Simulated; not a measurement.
# YbAs (Fm-3m): phonon-mediated transition temperature, part 2 of 2

Aim: the phonon-mediated transition temperature of YbAs (Fm-3m) at ambient pressure, over a range of μ*. The cell shown first is a relaxed one, from steps not shown here.

DFT PBE, scalar-relativistic, plane waves, PAW.

So far, log mean phonon energy ħω_log (meV): step 2 (coupling and resistivity: q 2×2×2, k 6×6×6, scattering …) 12.9.

## 3. Coupling and resistivity: q 3×3×3, k 9×9×9, scattering 12×12×12

The next rung changes the q mesh, which sets the reach of the force constants and couplings; the k mesh of the density and its response.

Contents of input.yaml:

```yaml
crystal:
  lattice:
    - [0.0, 2.9027676133, 2.9027676133]
    - [2.9027676133, 0.0, 2.9027676133]
    - [2.9027676133, 2.9027676133, 0.0]
  atoms:
    - { symbol: Yb, position: [0.0, 0.0, 0.0] }
    - { symbol: As, position: [0.5, 0.5, 0.5] }
kpoints:
  mp_grid: { grid: [9, 9, 9] }
hamiltonian:
  xc: pbe
scf:
  occupations: { method: methfessel_paxton, width: 0.2 }
output:
  eigenvalues: true
phonons:
  method: dfpt
  qmesh: [3, 3, 3]
  temperatures: { t_max: 1000, t_step: 50 }
  qpath:
    path:
      - [[0.0, 0.0, 0.0], [0.5, 0.0, 0.5], [0.625, 0.25, 0.625]]
      - [[0.375, 0.375, 0.75], [0.0, 0.0, 0.0], [0.5, 0.5, 0.5], [0.5, 0.25, 0.75], [0.5, 0.0, 0.5]]
    npoints: 10
  electrical_resistivity:
    mesh: [12, 12, 12]
    temperatures: [20.0, 50.0, 80.0, 100.0, 150.0, 200.0, 273.0, 300.0, 400.0, 500.0, 600.0, 800.0]
  superconductivity: { mesh: [12, 12, 12] }
```

Started as:

```
dft run input.yaml --threads 4 --pin off --max-ram 10240MiB --backend cpu --events-out ev --progress --plain --runs-dir out
```

Numbers of over 12 decimals in the logs are rounded to 6 here.

Output:

```text
[...]
Crystal: 2 atoms, lattice volume = 48.918 Å³
Basis set: ecut = 420 eV, 941 PW (Γ), exchange–correlation on 60×60×60 points (8 copies of the dense FFT grid, shifted against one another)
Bands: 24, of which v1, the nominal top of the filled ones, is band 20 counted from 1 (19 counted from 0)
Symmetry: 48 space group operations
k-points: 35 of 729
[...]
SCF iter   1: F=—  HF=-18654.160695 eV  |F-HF|=—  |Δ(HF+E_count)|=         —  Δρ=1.15e-1  dr2=6.94e0  ethr=3.10e-3  ⟨swp⟩=4.8  Hψ=3357  notcnv=0
[...]
SCF iter  17: F=-18653.387259 eV  HF=-18653.387259 eV  |F-HF|=3.64e-12  |Δ(HF+E_count)|=  7.28e-12  S|Δr|=    0.00e0  Δρ=3.92e-8  dr2=7.46e-13  ethr=1.00e-12  ⟨swp⟩=5.9  Hψ=4803  notcnv=0
SCF 1 converged in 17 iterations: F = -18653.387259 eV  dr2 = 7.46e-13
[...]
NSCF: frozen V_eff on 35 k-points
[...]
SCF iter   1: F=—  HF=-18654.160695 eV  |F-HF|=—  |Δ(HF+E_count)|=         —  Δρ=1.15e-1  dr2=6.94e0  ethr=3.10e-3  ⟨swp⟩=4.8  Hψ=3357  notcnv=0
[...]
SCF iter  17: F=-18653.387259 eV  HF=-18653.387259 eV  |F-HF|=0.00e0  |Δ(HF+E_count)|=  7.28e-12  S|Δr|=    0.00e0  Δρ=3.92e-8  dr2=7.44e-13  ethr=1.00e-12  ⟨swp⟩=2.9  Hψ=2873  notcnv=0
SCF 2 converged in 17 iterations: F = -18653.387259 eV  dr2 = 7.44e-13
[...]
SCF converged after 17 iterations
[...]
Free energy (F): -18653.387259 eV
[...]
Internal energy: -18653.488150 eV  (E = F + TS)
E sigma→0 (E₀):  -18653.412482 eV
Entropy (-TS):   0.100891 eV (50.446 meV/atom)
Fermi energy:    11.490144 eV
[...]
--- Band table (eV; the first three rows and the last of 35) ---
  k-point 0: bands = [... 16 lower, 11.2792, 12.9473, 12.9473, 12.9473, 14.4493, 14.4493, 14.4493, 15.3403]
  k-point 1: bands = [... 16 lower, 11.2795, 12.0169, 12.4493, 12.4493, 14.6222, 14.7215, 14.7215, 16.0861]
  k-point 2: bands = [... 16 lower, 11.2803, 11.3898, 11.7493, 11.7493, 14.7718, 15.3188, 15.3188, 17.5229]
  k-point 34: bands = [... 16 lower, 11.2375, 11.2428, 11.3213, 11.3631, 15.3408, 15.9397, 16.6570, 18.2192]
[...]
ASR residual: 2.100e-5 → 0.000e0 eV/Å²; symmetrization residual: 2.392e-7 eV/Å²
  ASR residual per site (eV/Å²): 1.97e-5 2.10e-5
  Γ frequencies (cm⁻¹): 0.00 0.00 0.00 159.36 159.36 159.36
--- Phonons (arbitrary-q DFPT): 4 irreducible q on the 3×3×3 mesh ---
[...]
interpolated dispersion: 62 rows × 6 modes
[...]
--- Electrical resistivity: potentials and phonons of a 3×3×3 supercell ---
[...]
at the Fermi level of each mesh (of a tensor a third of its trace):
[...]
12×12×12                     1.7446              4.0251    0.1637    0.1897          12.898
          6×6×6                     1.5522              3.2235    0.1181    0.1565          13.029
          3×3×3                     0.8235              1.3275    0.0605    0.5872          12.749
  resistivity on the deck's mesh, µΩ·cm:
[...]
20.00     4.2437e-2              no     4.2437e-2     4.2437e-2     4.2437e-2       7.0875e-2         5.3477e-2
     50.00     8.1913e-1              no     8.1913e-1     8.1913e-1     8.1913e-1        1.0542e0         8.4584e-1
     80.00      2.2590e0              no      2.2590e0      2.2590e0      2.2590e0        2.6284e0          2.2628e0
    100.00      3.2749e0              no      3.2749e0      3.2749e0      3.2749e0        3.7143e0          3.2667e0
    150.00      5.7172e0              no      5.7172e0      5.7172e0      5.7172e0        6.3578e0          5.6890e0
    200.00      8.0472e0              no      8.0472e0      8.0472e0      8.0472e0        8.9185e0          8.0030e0
    273.00      1.1370e1              no      1.1370e1      1.1370e1      1.1370e1        1.2603e1          1.1302e1
    300.00      1.2592e1              no      1.2592e1      1.2592e1      1.2592e1        1.3964e1          1.2515e1
    400.00      1.7149e1              no      1.7149e1      1.7149e1      1.7150e1        1.9059e1          1.7030e1
    500.00      2.1823e1              no      2.1823e1      2.1823e1      2.1823e1        2.4294e1          2.1648e1
    600.00      2.6666e1              no      2.6666e1      2.6666e1      2.6666e1        2.9722e1          2.6415e1
    800.00      3.6991e1              no      3.6991e1      3.6991e1      3.6991e1        4.1294e1          3.6527e1
[...]
vibrations of 27 cells: unjudged by the run; compare a larger repeat
[...]
--- Superconductivity: potentials and phonons of a 3×3×3 supercell ---
           mesh         λ    ħω_log (meV)  μ* declared at (meV)
       12×12×12    0.1637          12.898               14.919
          6×6×6    0.1181          13.029               14.903
          3×3×3    0.0605          12.749               14.341
  λ by the species' shares of the modes' patterns: Yb 0.0739, As 0.0898
[...]
0.08      0.000         0.000    none_found    none_found    none_found    none_found     none_found
      0.10      0.000         0.000    none_found    none_found    none_found    none_found     none_found
      0.12      0.000         0.000    none_found    none_found    none_found    none_found     none_found
      0.13      0.000         0.000    none_found    none_found    none_found    none_found     none_found
      0.14      0.000         0.000    none_found    none_found    none_found    none_found     none_found
      0.16          -             -    none_found    none_found    none_found    none_found     none_found
      0.20          -             -    none_found    none_found    none_found    none_found     none_found
  none_found: no transition down to 0.1 K
[...]
vibrations of 27 cells: unjudged by the run; compare a larger repeat
[...]
```

Elapsed: 4 min, on 4 threads of Arm Neoverse V2, shared host; peak memory 3.3 GiB.

This step gave:

* zero point energy: 0.04195 eV/cell
* highest frequency, solved or plainly interpolated: 165 cm⁻¹
* Debye temperature (second moment): 222 K
* resistivity at 300 K: 12.59 μΩ cm
* coupling constant λ: 0.1637
* density of states at the Fermi level: 1.745 states/eV a spin and cell
* transport coupling constant λ_tr: 0.1897, 0.1897, 0.1897 (xx, yy, zz)
* Drude plasma energy: 4.025, 4.025, 4.025 eV (xx, yy, zz)
* resistivity times mean free path: 9.359, 9.359, 9.359 × 10⁻¹⁶ Ω m² (xx, yy, zz)
* second-moment phonon energy ħω₂: 14.92 meV
* coupling λ by branch: 0.0293, 0.0244, 0.0203, 0.0398, 0.0288, 0.0212 (branches by rank of frequency)

An empty cell: under 1 mK by a formula, or no transition down to the floor of the Eliashberg search. Transition temperatures:

| μ* | McMillan Tc (K) | Allen–Dynes Tc (K) |
| --- | --- | --- |
| 0.08 | - | - |
| 0.1 | - | - |
| 0.12 | - | - |
| 0.13 | - | - |
| 0.14 | - | - |
| 0.16 | - | - |
| 0.2 | - | - |

## 4. Coupling and resistivity: q 4×4×4, k 12×12×12, scattering 16×16×16

The next rung changes the q mesh, which sets the reach of the force constants and couplings; the k mesh of the density and its response; the scattering mesh, which samples the Fermi surface.

input.yaml, the sections that differ from step 3:

```yaml
kpoints:
  mp_grid: { grid: [12, 12, 12] }
phonons:
  method: dfpt
  qmesh: [4, 4, 4]
  temperatures: { t_max: 1000, t_step: 50 }
  qpath:
    path:
      - [[0.0, 0.0, 0.0], [0.5, 0.0, 0.5], [0.625, 0.25, 0.625]]
      - [[0.375, 0.375, 0.75], [0.0, 0.0, 0.0], [0.5, 0.5, 0.5], [0.5, 0.25, 0.75], [0.5, 0.0, 0.5]]
    npoints: 10
  electrical_resistivity:
    mesh: [16, 16, 16]
    temperatures: [20.0, 50.0, 80.0, 100.0, 150.0, 200.0, 273.0, 300.0, 400.0, 500.0, 600.0, 800.0]
  superconductivity: { mesh: [16, 16, 16] }
# crystal, hamiltonian, scf, output: as in step 3
```

Output:

```text
[...]
Crystal: 2 atoms, lattice volume = 48.918 Å³
Basis set: ecut = 420 eV, 941 PW (Γ), exchange–correlation on 60×60×60 points (8 copies of the dense FFT grid, shifted against one another)
Bands: 24, of which v1, the nominal top of the filled ones, is band 20 counted from 1 (19 counted from 0)
Symmetry: 48 space group operations
k-points: 72 of 1728
[...]
SCF iter   1: F=—  HF=-18654.160787 eV  |F-HF|=—  |Δ(HF+E_count)|=         —  Δρ=1.15e-1  dr2=6.93e0  ethr=3.10e-3  ⟨swp⟩=4.6  Hψ=6911  notcnv=0
[...]
SCF iter  17: F=-18653.387244 eV  HF=-18653.387244 eV  |F-HF|=3.64e-12  |Δ(HF+E_count)|=  5.09e-11  S|Δr|=    0.00e0  Δρ=7.72e-8  dr2=2.18e-12  ethr=1.00e-12  ⟨swp⟩=7.1  Hψ=10012  notcnv=0
SCF 1 converged in 17 iterations: F = -18653.387244 eV  dr2 = 2.18e-12
[...]
SCF iter   1: F=—  HF=-18654.160787 eV  |F-HF|=—  |Δ(HF+E_count)|=         —  Δρ=1.15e-1  dr2=6.93e0  ethr=3.10e-3  ⟨swp⟩=4.6  Hψ=6911  notcnv=0
[...]
SCF iter  17: F=-18653.387244 eV  HF=-18653.387244 eV  |F-HF|=3.64e-12  |Δ(HF+E_count)|=  5.09e-11  S|Δr|=    0.00e0  Δρ=7.70e-8  dr2=2.18e-12  ethr=1.00e-12  ⟨swp⟩=4.0  Hψ=5939  notcnv=0
SCF 2 converged in 17 iterations: F = -18653.387244 eV  dr2 = 2.18e-12
[...]
SCF converged after 17 iterations
[...]
Free energy (F): -18653.387244 eV
[...]
Internal energy: -18653.491356 eV  (E = F + TS)
E sigma→0 (E₀):  -18653.413272 eV
Entropy (-TS):   0.104112 eV (52.056 meV/atom)
Fermi energy:    11.498573 eV
[...]
--- Band table (eV; the first three rows and the last of 72) ---
  k-point 0: bands = [... 16 lower, 11.2861, 12.9488, 12.9488, 12.9488, 14.4504, 14.4504, 14.4504, 15.3410]
  k-point 1: bands = [... 16 lower, 11.2863, 12.3139, 12.6332, 12.6332, 14.5921, 14.6183, 14.6183, 15.8109]
  k-point 2: bands = [... 16 lower, 11.2867, 11.5881, 12.0792, 12.0792, 14.6800, 14.9847, 14.9847, 16.7597]
  k-point 71: bands = [... 16 lower, 11.2451, 11.2451, 11.3285, 11.3612, 15.7820, 15.7820, 16.1907, 18.2430]
[...]
ASR residual: 3.772e-5 → 0.000e0 eV/Å²; symmetrization residual: 1.374e-7 eV/Å²
  ASR residual per site (eV/Å²): 3.77e-5 2.01e-5
  Γ frequencies (cm⁻¹): 0.00 0.00 0.00 159.77 159.77 159.77
--- Phonons (arbitrary-q DFPT): 8 irreducible q on the 4×4×4 mesh ---
[...]
interpolated dispersion: 62 rows × 6 modes
[...]
--- Electrical resistivity: potentials and phonons of a 4×4×4 supercell ---
[...]
at the Fermi level of each mesh (of a tensor a third of its trace):
[...]
16×16×16                     1.7051              3.9897    0.1640    0.1857          12.373
          8×8×8                     1.7806              3.6021    0.1311    0.1734          12.232
          4×4×4                     1.4442              2.7710    0.0959    0.1614          12.736
  resistivity on the deck's mesh, µΩ·cm:
[...]
20.00     4.8638e-2              no     4.8639e-2     4.8639e-2     4.8638e-2       7.9656e-2         6.9686e-2
     50.00     8.3790e-1              no     8.3790e-1     8.3790e-1     8.3790e-1        1.0722e0         8.8188e-1
     80.00      2.2758e0              no      2.2758e0      2.2758e0      2.2758e0        2.6382e0          2.3042e0
    100.00      3.2843e0              no      3.2843e0      3.2843e0      3.2843e0        3.7139e0          3.3072e0
    150.00      5.7020e0              no      5.7020e0      5.7020e0      5.7020e0        6.3270e0          5.7236e0
    200.00      8.0044e0              no      8.0044e0      8.0044e0      8.0044e0        8.8519e0          8.0302e0
    273.00      1.1283e1              no      1.1283e1      1.1283e1      1.1283e1        1.2472e1          1.1318e1
    300.00      1.2489e1              no      1.2489e1      1.2489e1      1.2489e1        1.3806e1          1.2528e1
    400.00      1.6985e1              no      1.6985e1      1.6985e1      1.6985e1        1.8785e1          1.7032e1
    500.00      2.1595e1              no      2.1595e1      2.1595e1      2.1595e1        2.3881e1          2.1646e1
    600.00      2.6373e1              no      2.6373e1      2.6373e1      2.6373e1        2.9151e1          2.6414e1
    800.00      3.6545e1              no      3.6545e1      3.6545e1      3.6545e1        4.0349e1          3.6526e1
[...]
vibrations of 64 cells: unjudged by the run; compare a larger repeat
[...]
--- Superconductivity: potentials and phonons of a 4×4×4 supercell ---
           mesh         λ    ħω_log (meV)  μ* declared at (meV)
       16×16×16    0.1640          12.373               14.708
          8×8×8    0.1311          12.232               14.506
          4×4×4    0.0959          12.736               14.429
  λ by the species' shares of the modes' patterns: Yb 0.0747, As 0.0893
[...]
0.08      0.000         0.000    none_found    none_found    none_found    none_found     none_found
      0.10      0.000         0.000    none_found    none_found    none_found    none_found     none_found
      0.12      0.000         0.000    none_found    none_found    none_found    none_found     none_found
      0.13      0.000         0.000    none_found    none_found    none_found    none_found     none_found
      0.14      0.000         0.000    none_found    none_found    none_found    none_found     none_found
      0.16          -             -    none_found    none_found    none_found    none_found     none_found
      0.20          -             -    none_found    none_found    none_found    none_found     none_found
  none_found: no transition down to 0.1 K
[...]
vibrations of 64 cells: unjudged by the run; compare a larger repeat
[...]
```

The job ended after 17 min (4 threads; peak memory 7.8 GiB; 67 min of CPU time).

This step gave:

- zero point energy: 0.04186 eV/cell
- highest frequency, solved or plainly interpolated: 165.1 cm⁻¹
- resistivity at 300 K: 12.49 μΩ cm
- coupling constant λ: 0.164
- density of states at the Fermi level: 1.705 states/eV a spin and cell
- log mean phonon energy ħω_log: 12.37 meV
- transport coupling constant λ_tr: 0.1857, 0.1857, 0.1857 (xx, yy, zz)
- Drude plasma energy: 3.99, 3.99, 3.99 eV (xx, yy, zz)
- resistivity times mean free path: 9.459, 9.459, 9.459 × 10⁻¹⁶ Ω m² (xx, yy, zz)
- second-moment phonon energy ħω₂: 14.71 meV
- coupling λ by branch: 0.0308, 0.0247, 0.0204, 0.0401, 0.0278, 0.0203 (branches by rank of frequency)

An empty cell: under 1 mK by a formula, or no transition down to the floor of the Eliashberg search. Transition temperatures:

| μ* | McMillan Tc (K) | Allen–Dynes Tc (K) |
| --- | --- | --- |
| 0.08 | - | - |
| 0.1 | - | - |
| 0.12 | - | - |
| 0.13 | - | - |
| 0.14 | - | - |
| 0.16 | - | - |
| 0.2 | - | - |

The Eliashberg function α²F has structure finer than the step of the table below, so its rows give means over 0.5 meV, whole bins alone (the curve runs from 0.08 to 20.4 meV). Peaks (meV: height): α²F 12.24: 0.0659, 16.56: 0.223, 19.75: 0.531; α²F tr 12.24: 0.0901, 16.56: 0.317, 19.75: 0.483.

Table of Eliashberg function α²F by phonon energy; means over each step:

| phonon energy (meV) | α²F | α²F tr |
| --- | --- | --- |
| 0.5 | 3.0e-6 | 0 |
| 1.0 | 1.3e-4 | 5.0e-6 |
| 1.5 | 0.00101 | 2.4e-4 |
| 2.0 | 0.00185 | 6.3e-4 |
| 2.5 | 0.00301 | 0.00157 |
| 3.0 | 0.00386 | 0.00253 |
| 3.5 | 0.00487 | 0.00373 |
| 4.0 | 0.00573 | 0.00489 |
| 4.5 | 0.00646 | 0.00587 |
| 5.0 | 0.00738 | 0.00697 |
| 5.5 | 0.00840 | 0.00794 |
| 6.0 | 0.0104 | 0.00961 |
| 6.5 | 0.0140 | 0.0123 |
| 7.0 | 0.0245 | 0.0211 |
| 7.5 | 0.0422 | 0.0371 |
| 8.0 | 0.0455 | 0.0434 |
| 8.5 | 0.0510 | 0.0535 |
| 9.0 | 0.0531 | 0.0605 |
| 9.5 | 0.0580 | 0.0685 |
| 10.0 | 0.0523 | 0.0615 |
| 10.5 | 0.0511 | 0.0623 |
| 11.0 | 0.0453 | 0.0569 |
| 11.5 | 0.0362 | 0.0422 |
| 12.0 | 0.0554 | 0.0724 |
| 12.5 | 0.0480 | 0.0694 |
| 13.0 | 0.0198 | 0.0313 |
| 13.5 | 0.00422 | 0.00753 |
| 14.0 | 8.7e-5 | 1.7e-4 |
| 14.5 | 0 | 0 |
| 15.0 | 0 | 0 |
| 15.5 | 0 | 0 |
| 16.0 | 0.0304 | 0.0410 |
| 16.5 | 0.191 | 0.267 |
| 17.0 | 0.180 | 0.239 |
| 17.5 | 0.181 | 0.233 |
| 18.0 | 0.182 | 0.228 |
| 18.5 | 0.184 | 0.225 |
| 19.0 | 0.196 | 0.217 |
| 19.5 | 0.311 | 0.301 |
| 20.0 | 0.143 | 0.133 |

The Eliashberg function α²F has structure finer than the step of the table below, so its rows give means over 0.5 meV, whole bins alone (the curve runs from 0.08 to 20.4 meV). Peaks (meV: height): α²F 12.24: 0.0659, 16.56: 0.223, 19.75: 0.531; Yb 9.52: 0.0496, 12.24: 0.0608, 19.75: 0.149; As 16.56: 0.211, 19.75: 0.382.

Eliashberg function α²F against phonon energy; means over each step:

| phonon energy (meV) | α²F | Yb | As |
| --- | --- | --- | --- |
| 0.5 | 3.0e-6 | 0 | 0 |
| 1.0 | 1.3e-4 | 9.4e-5 | 3.1e-5 |
| 1.5 | 0.00101 | 7.1e-4 | 3.1e-4 |
| 2.0 | 0.00185 | 0.00126 | 5.5e-4 |
| 2.5 | 0.00301 | 0.00211 | 9.0e-4 |
| 3.0 | 0.00386 | 0.00267 | 0.00115 |
| 3.5 | 0.00487 | 0.00340 | 0.00147 |
| 4.0 | 0.00573 | 0.00400 | 0.00173 |
| 4.5 | 0.00646 | 0.00452 | 0.00191 |
| 5.0 | 0.00738 | 0.00521 | 0.00218 |
| 5.5 | 0.00840 | 0.00594 | 0.00246 |
| 6.0 | 0.0104 | 0.00742 | 0.00301 |
| 6.5 | 0.0140 | 0.0101 | 0.00396 |
| 7.0 | 0.0245 | 0.0178 | 0.00671 |
| 7.5 | 0.0422 | 0.0309 | 0.0113 |
| 8.0 | 0.0455 | 0.0336 | 0.0118 |
| 8.5 | 0.0510 | 0.0383 | 0.0127 |
| 9.0 | 0.0531 | 0.0407 | 0.0124 |
| 9.5 | 0.0580 | 0.0457 | 0.0123 |
| 10.0 | 0.0523 | 0.0429 | 0.00942 |
| 10.5 | 0.0511 | 0.0437 | 0.00741 |
| 11.0 | 0.0453 | 0.0401 | 0.00522 |
| 11.5 | 0.0362 | 0.0314 | 0.00476 |
| 12.0 | 0.0554 | 0.0504 | 0.00504 |
| 12.5 | 0.0480 | 0.0443 | 0.00376 |
| 13.0 | 0.0198 | 0.0184 | 0.00140 |
| 13.5 | 0.00422 | 0.00397 | 2.5e-4 |
| 14.0 | 8.7e-5 | 8.7e-5 | 0 |
| 14.5 | 0 | 0 | 0 |
| 15.0 | 0 | 0 | 0 |
| 15.5 | 0 | 0 | 0 |
| 16.0 | 0.0304 | 8.4e-4 | 0.0296 |
| 16.5 | 0.191 | 0.0104 | 0.181 |
| 17.0 | 0.180 | 0.0175 | 0.162 |
| 17.5 | 0.181 | 0.0213 | 0.159 |
| 18.0 | 0.182 | 0.0271 | 0.155 |
| 18.5 | 0.184 | 0.0349 | 0.149 |
| 19.0 | 0.196 | 0.0452 | 0.150 |
| 19.5 | 0.311 | 0.0827 | 0.228 |
| 20.0 | 0.143 | 0.0380 | 0.105 |

## 5. What came out

| Item | Value |
| --- | --- |
| meshes | q 4×4×4, k 12×12×12, scattering 16×16×16 |
| coupling constant λ | 0.164 |
| log mean phonon energy ħω_log | 12.4 meV |

In the last run (PBE, q 4×4×4, k 12×12×12, scattering 16×16×16), with λ = 0.16 and ħω_log = 12.4 meV, Tc at μ* = 0.13 is under 1 mK by the formulas. In that run Allen and Dynes's formula gives no transition above 0.05 K at μ* = 0.10 or more. By the run's own test λ is not converged in the fine mesh: it moves by 20 % between the two finest, and by up to 28 % in the other runs. The run's transport test calls it not converged in the mesh; ρ(300 K) moves by 9 % in the component that moves most. Over the runs, λ takes the values 0.160, 0.164 and 0.164, in the order shown. In this family the pairing and the mass enhancement may come from spin or valence fluctuations and not from phonons. μ* is a typed number, phonons are harmonic, and spin fluctuations are left out; with λ this near or under μ*(1 + 0.62 λ), the formulas give Tc only to its order of magnitude, or none.

[Logs are printed without paths, hosts, clocks, repeated set-up lines and the standing remarks that a program may print on its own settings, such as how far it seeks lower states.]

[Hosts, paths, dates, database ids (printed as entryN), source tags and the programs' standing remarks are cut or masked in the printed files.]
